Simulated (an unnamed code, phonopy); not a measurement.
```
Ce (Fm-3m): thermal expansion from first principles
1.0
     0.00000    2.36405    2.36405
     2.36405    0.00000    2.36405
     2.36405    2.36405    0.00000
Ce
1
Direct
  0.00000 0.00000 0.00000
# method: DFT PBE, scalar-relativistic, plane waves, PAW
# program: the unnamed code and phonopy 4.10.0
# settings of one run: cutoff 487.2 eV, 16×16×16 k-mesh, Methfessel-Paxton occupations, smearing width 0.15 eV, highest temperature 1200 K, 4×4×4 q-mesh
# cost: 6 runs, 35 min in all on 4 threads of Intel Xeon Platinum 8559C (Emerald Rapids), shared host (the runs of this entry)
# notes: This run has no spin polarisation, although Ce can carry a moment. The program’s warnings: thermal expansion settings. C_P at room temperature is 107 % of the classical 3R an atom. In this metal the study includes the electrons’ free energy, which adds a term that grows with temperature, so the heat capacities need not level off at 3R. The run has no spin polarisation although the cell holds an element with an open d or f shell; a magnetic state could change the volume and the force constants.
# settings of these figures: PBE, 487.2 eV, k 16×16×16, q 4×4×4
# volume expansion coefficient at 298 K: 48.63 1e-6/K
# C_P at 298 K: 26.75 J/mol-atom/K
# entropy at 298 K: 50.48 J/mol-atom/K
# isothermal bulk modulus at 298 K: 38.08 GPa
# Grüneisen parameter at 298 K: 1.135
# volume at 298 K: 26.78 Å³/atom
# principal linear expansion coefficients at 298 K: 16.21, 16.21, 16.21 1e-6/K
```

[Logs are printed without paths, hosts, clocks, repeated set-up lines and the standing remarks that a program may print on its own settings, such as how far it seeks lower states.]

[Hosts, paths, dates, database ids (printed as entryN), source tags and the programs' standing remarks are cut or masked in the printed files.]

[A step with changed settings may run another functional than the one named; its input shows which.]
